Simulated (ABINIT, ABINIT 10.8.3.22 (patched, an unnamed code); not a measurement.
## Quasiparticle gap of GaN (F-43m) in ABINIT

How does a plane-wave GW calculation on GaN (F-43m) run from the first input to the gap?

Method: LDA and many-body steps on it, plane waves, in ABINIT 10.8.3.22 (patched build).

**What was measured.**

- Gap 3.23 eV: absorption onset (direct gap at Gamma) of unexcited film, from imaginary part of dielectric function; spectroscopic ellipsometry (steady-state reference of time-resolved measurement); 300 K; film on 3C-SiC/Si(001) (“Femtosecond pump-probe absorption edge spectroscopy of cubic GaN”, 2022, arxiv:2206.02223).

### 1. Set-up

Symmetry: F-43m, No. 216, cubic system. The conventional cell has a = 4.507 Å, b = 4.507 Å, c = 4.507 Å, α = 90.00°, β = 90.00°, γ = 90.00°. Nearest to Ga lie 4 N at 1.95 Å. N has 4 Ga at 1.95 Å nearest. Farther neighbours and most contacts between anions are not listed.

The cell and positions are those that the Materials Project relaxed with its own functionals (PBE, PBE+U or r2SCAN), kept fixed. This is not the form that GaN usually takes at ambient conditions.

### 2. Ground state

This step: ABINIT 10.8.3.22 (patched build); DFT, LDA, plane waves, norm-conserving pseudopotentials.

The ground-state density comes first.

Contents of run.abi:

```
acell 3*1.0 Angstrom
rprim 
  0.000000000000 2.253500607500 2.253500607500
  2.253500607500 0.000000000000 2.253500607500
  2.253500607500 2.253500607500 0.000000000000
ntypat 2
znucl 31 7
natom 2
typat 1 2
xred 
  0.000000000000 0.000000000000 0.000000000000
  0.750000000000 0.750000000000 0.750000000000
pp_dirpath "pseudos"
pseudos "Ga.upf, N.upf"
ecut 36
ngkpt 8 8 8
nshiftk 1
shiftk 0 0 0
kptopt 1
chksymbreak 0
nband 14
occopt 1
tolvrs 1e-10
nstep 60
prtwf 0
optforces 0
optstress 0
indata_prefix "in"
outdata_prefix "out"
tmpdata_prefix "tmp"
```

On the command line:

```bash
> abinit run.abi > log
```

Numbers of over 12 decimals in the logs are rounded to 6 here.

The program printed:

```text
.Version 10.8.3.22 of ABINIT. v10.8.2 released Aug 2026.

 Symmetries : space group F-4 3 m (#216); Bravais cF (face-center cubic)
================================================================================
 Values of the parameters that define the memory need of the present run
     intxc =       0    ionmov =       0      iscf =       7    lmnmax =       6
     lnmax =       6     mgfft =      36  mpssoang =       3    mqgrid =    3001
     natom =       2  nloc_mem =       1    nspden =       1   nspinor =       1
    nsppol =       1      nsym =      24    n1xccc =    2501    ntypat =       2
    occopt =       1   xclevel =       1
-    mband =          14        mffmem =           1         mkmem =          29
       mpw =        1612          nfft =       46656          nkpt =          29
================================================================================
  Rough estimation (10% accuracy) of disk space for files :
================================================================================

--------------------------------------------------------------------------------
------------- Echo of variables that govern the present computation ------------
--------------------------------------------------------------------------------
 -outvars: echo values of preprocessed input variables --------
            acell      1.8897261259E+00  1.8897261259E+00  1.8897261259E+00 Bohr

      chksymbreak           0
             ecut      3.60000000E+01 Hartree
-          fftalg         112

              ixc       -1012
              kpt      0.00000000E+00  0.00000000E+00  0.00000000E+00
                       1.25000000E-01  0.00000000E+00  0.00000000E+00
                       2.50000000E-01  0.00000000E+00  0.00000000E+00
                       3.75000000E-01  0.00000000E+00  0.00000000E+00
                       5.00000000E-01  0.00000000E+00  0.00000000E+00
                       1.25000000E-01  1.25000000E-01  0.00000000E+00
                       2.50000000E-01  1.25000000E-01  0.00000000E+00
                       3.75000000E-01  1.25000000E-01  0.00000000E+00
                       5.00000000E-01  1.25000000E-01  0.00000000E+00
   [... 18 further rows ...]
                      -3.75000000E-01  5.00000000E-01  1.25000000E-01
                      -2.50000000E-01  5.00000000E-01  2.50000000E-01
         kptrlatt        8    0    0      0    8    0      0    0    8
          kptrlen      4.81794160E+01
P           mkmem          29
            natom           2
            nband          14
            ngfft          36      36      36
             nkpt          29
            nstep          60
             nsym          24
           ntypat           2
              occ      2.000000  2.000000  2.000000  2.000000  2.000000  2.000000
                       2.000000  2.000000  2.000000  0.000000  0.000000  0.000000
                       0.000000  0.000000
        optforces           0
        optstress           0
            prtwf           0
            rprim      0.0000000000E+00  2.2535006075E+00  2.2535006075E+00
[...]
spgroup         216

           tolvrs      1.00000000E-10

             xred      0.0000000000E+00  0.0000000000E+00  0.0000000000E+00
[...]
znucl       31.00000    7.00000

================================================================================

 chkinp: Checking input parameters for consistency.

================================================================================
== DATASET  1 ==================================================================
-   mpi_nproc: 1, omp_nthreads: -1 (-1 if OMP is not activated)

--- !DatasetInfo
iteration_state: {dtset: 1, }
dimensions: {natom: 2, nkpt: 29, mband: 14, nsppol: 1, nspinor: 1, nspden: 1, mpw: 1612, }
cutoff_energies: {ecut:  36.0, pawecutdg:  -1.0, }
electrons: {nelect:   1.80000000E+01, charge:   0.00000000E+00, occopt:   1.00000000E+00, tsmear:   1.00000000E-02, }

 Real(R)+Recip(G) space primitive vectors, cartesian coordinates (Bohr,Bohr^-1):
 R(1)=  0.0000000  4.2584990  4.2584990  G(1)= -0.1174123  0.1174123  0.1174123
 R(2)=  4.2584990  0.0000000  4.2584990  G(2)=  0.1174123 -0.1174123  0.1174123
 R(3)=  4.2584990  4.2584990  0.0000000  G(3)=  0.1174123  0.1174123 -0.1174123
 Unit cell volume ucvol=  1.5445417E+02 bohr^3
 Angles (23,13,12)=  6.00000000E+01  6.00000000E+01  6.00000000E+01 degrees

 getcut: wavevector=  0.0000  0.0000  0.0000  ngfft=  36  36  36
         ecut(hartree)=     36.000   => boxcut(ratio)=   2.21317

 getcut : COMMENT -
  Note that boxcut > 2.2 ; recall that boxcut=Gcut(box)/Gcut(sphere) = 2
  is sufficient for exact treatment of convolution.
  Such a large boxcut is a waste : you could raise ecut
  e.g. ecut=   44.083054 Hartrees makes boxcut=2

--- Pseudopotential description ------------------------------------------------
- Ga Generated using ONCVPSP code by D. R. Hamann
- 31.00000  13.00000  180309                  znucl, zion, pspdat
12 -1012 2 -1 1858                            pspcod,pspxc,lmax,lloc,mmax
     nproj     2     2     2
  pspatm : epsatm=   24.58383104
         --- l  ekb(1:nproj) -->
[...]
pspatm: atomic psp has been read  and splines computed

- N Generated using ONCVPSP code by D. R. Hamann
-  7.00000   5.00000  180309                  znucl, zion, pspdat
12 -1012 1 -1 1058                            pspcod,pspxc,lmax,lloc,mmax
     nproj     2     2     0
  pspatm : epsatm=    5.30777321
         --- l  ekb(1:nproj) -->
[...]
1   -4.361519   -1.032581
 pspatm: atomic psp has been read  and splines computed

   5.38048876E+02                                ecore*ucvol(ha*bohr**3)
--------------------------------------------------------------------------------

_setup2: Arith. and geom. avg. npw (full set) are    1592.775    1592.755

================================================================================

--- !BeginCycle
iteration_state: {dtset: 1, }
solver: {iscf: 7, nstep: 60, nline: 4, wfoptalg: 0, }
tolerances: {tolvrs: 1.00E-10, }

     iter   Etot(hartree)      deltaE(h)  residm     vres2
 ETOT  1  -86.269676341680    -8.627E+01 5.952E-01 6.719E+02
 ETOT  2  -86.622978041505    -3.533E-01 2.056E-02 6.857E+02
 ETOT  3  -86.773032725535    -1.501E-01 4.279E-03 1.579E+00
 ETOT  4  -86.773272448811    -2.397E-04 1.399E-03 2.150E-01
 ETOT  5  -86.773319194005    -4.675E-05 5.139E-04 1.504E-02
 ETOT  6  -86.773321858481    -2.664E-06 2.783E-04 1.304E-04
 ETOT  7  -86.773321874815    -1.633E-08 9.612E-05 6.766E-06
 ETOT  8  -86.773321876576    -1.761E-09 5.074E-05 1.568E-07
 ETOT  9  -86.773321876619    -4.350E-11 1.745E-05 5.350E-10
 ETOT 10  -86.773321876621    -1.435E-12 9.169E-06 8.407E-11

 At SCF step   10       vres2   =  8.41E-11 < tolvrs=  1.00E-10 =>converged.

--- !ResultsGS
iteration_state: {dtset: 1, }
comment   : Summary of ground state results
lattice_vectors:
- [  0.0000000,   4.2584990,   4.2584990, ]
- [  4.2584990,   0.0000000,   4.2584990, ]
- [  4.2584990,   4.2584990,   0.0000000, ]
lattice_lengths: [   6.02243,    6.02243,    6.02243, ]
lattice_angles: [ 60.000,  60.000,  60.000, ] # degrees, (23, 13, 12)
lattice_volume:   1.5445417E+02
convergence: {deltae: -1.435E-12, res2:  8.407E-11, residm:  9.169E-06, diffor:  0.000E+00, }
etotal    :  -8.67733219E+01
entropy   :   0.00000000E+00
fermie    :   1.82122820E-01
cartesian_stress_tensor: null
pressure_GPa: null
xred      :
- [  0.0000E+00,   0.0000E+00,   0.0000E+00, Ga]
- [  7.5000E-01,   7.5000E-01,   7.5000E-01,  N]
cartesian_forces: null
force_length_stats: {min: null, max: null, mean: null, }

 Integrated electronic density in atomic spheres:
 ------------------------------------------------
 Atom  Sphere_radius  Integrated_density
    1        2.00000         10.89766627
    2        2.00000          5.19294986
================================================================================

 ----iterations are completed or convergence reached----

 Mean square residual over all n,k,spin=   38.760E-09; max=  91.692E-07
 reduced coordinates (array xred) for    2 atoms
       0.000000000000      0.000000000000      0.000000000000
       0.750000000000      0.750000000000      0.750000000000
 rms dE/dt=  0.0000E+00; max dE/dt=  0.0000E+00; dE/dt below (all hartree)
    1       0.000000000000      0.000000000000      0.000000000000
    2       0.000000000000      0.000000000000      0.000000000000

 cartesian coordinates (angstrom) at end:
    1      0.000000     0.000000     0.000000
    2      3.380251     3.380251     3.380251
 length scales=  1.889726125908  1.889726125908  1.889726125908 bohr
              =  1.000000000000  1.000000000000  1.000000000000 angstroms
 prteigrs : about to open file out_EIG
 Fermi (or HOMO) energy (hartree) =   0.18212   Average Vxc (hartree)=  -0.44850
 Eigenvalues (hartree) for nkpt=  29  k points:
 kpt#   1, nband= 14, wtk=  0.00195, kpt=  0.0000  0.0000  0.0000 (reduced coord)
  -0.39795   -0.31915   -0.31915   -0.31915   -0.30775   -0.30775    0.18212    0.18212
   0.18212    0.24715    0.55535    0.55535    0.55535    0.81792
 prteigrs : prtvol=0 or 1, do not print more k-points.

--- !EnergyTerms
iteration_state     : {dtset: 1, }
comment             : Components of total free energy in Hartree
kinetic             :  6.99317519623310E+01
hartree             :  2.17732908035196E+01
xc                  : -2.36601916511532E+01
Ewald energy        : -5.83371585177303E+01
psp_core            :  3.48355035493719E+00
local_psp           : -6.06394422649963E+01
non_local_psp       : -3.93251225635286E+01
total_energy        : -8.67733218766206E+01
total_energy_eV     : -2.36122237743156E+03
band_energy         : -3.36024241435550E+00

== END DATASET(S) ==============================================================
================================================================================

 -outvars: echo values of variables after computation  --------
           etotal     -8.6773321877E+01
            nband          14
             nkpt          29
          spgroup         216
 [... the other variables as echoed above ...]

 Calculation completed.
```

Elapsed: 23 s, on 1 MPI rank of Arm Neoverse V1, shared host; peak memory 0.07 GiB.

This step gave:

| Item | Value |
| --- | --- |
| total energy | -2361.2224 eV |
| gap | 1.770 eV |
| k of the valence top | 0, 0, 0 |
| k of the conduction bottom | 0, 0, 0 |
| least direct gap | 1.770 eV |

The gap is direct, at Γ.

(Part 1 of 3 ends here.)

[Paths, hosts, dates, memory and timing lines, banners, echoed tables and standing remarks are left out of the program output.]

[Logs are printed without paths, hosts, clocks, repeated set-up lines and the standing remarks that a program may print on its own settings, such as how far it seeks lower states.]

[Runs of the session that timed out or met a known fault of the program may be left out.]

[Hosts, paths, dates, database ids (printed as entryN), source tags and the programs' standing remarks are cut or masked in the printed files.]

[G0W0 gaps are taken among the corrected bands and points alone; a level outside them can change the order at an edge.]

[Where the unnamed code stands beside ABINIT at settings called matched, ABINIT's density can come from a denser mesh and the files from another edition; pairs whose starting gaps differed by over 0.03 eV were left out, so agreement reads better than it is.]
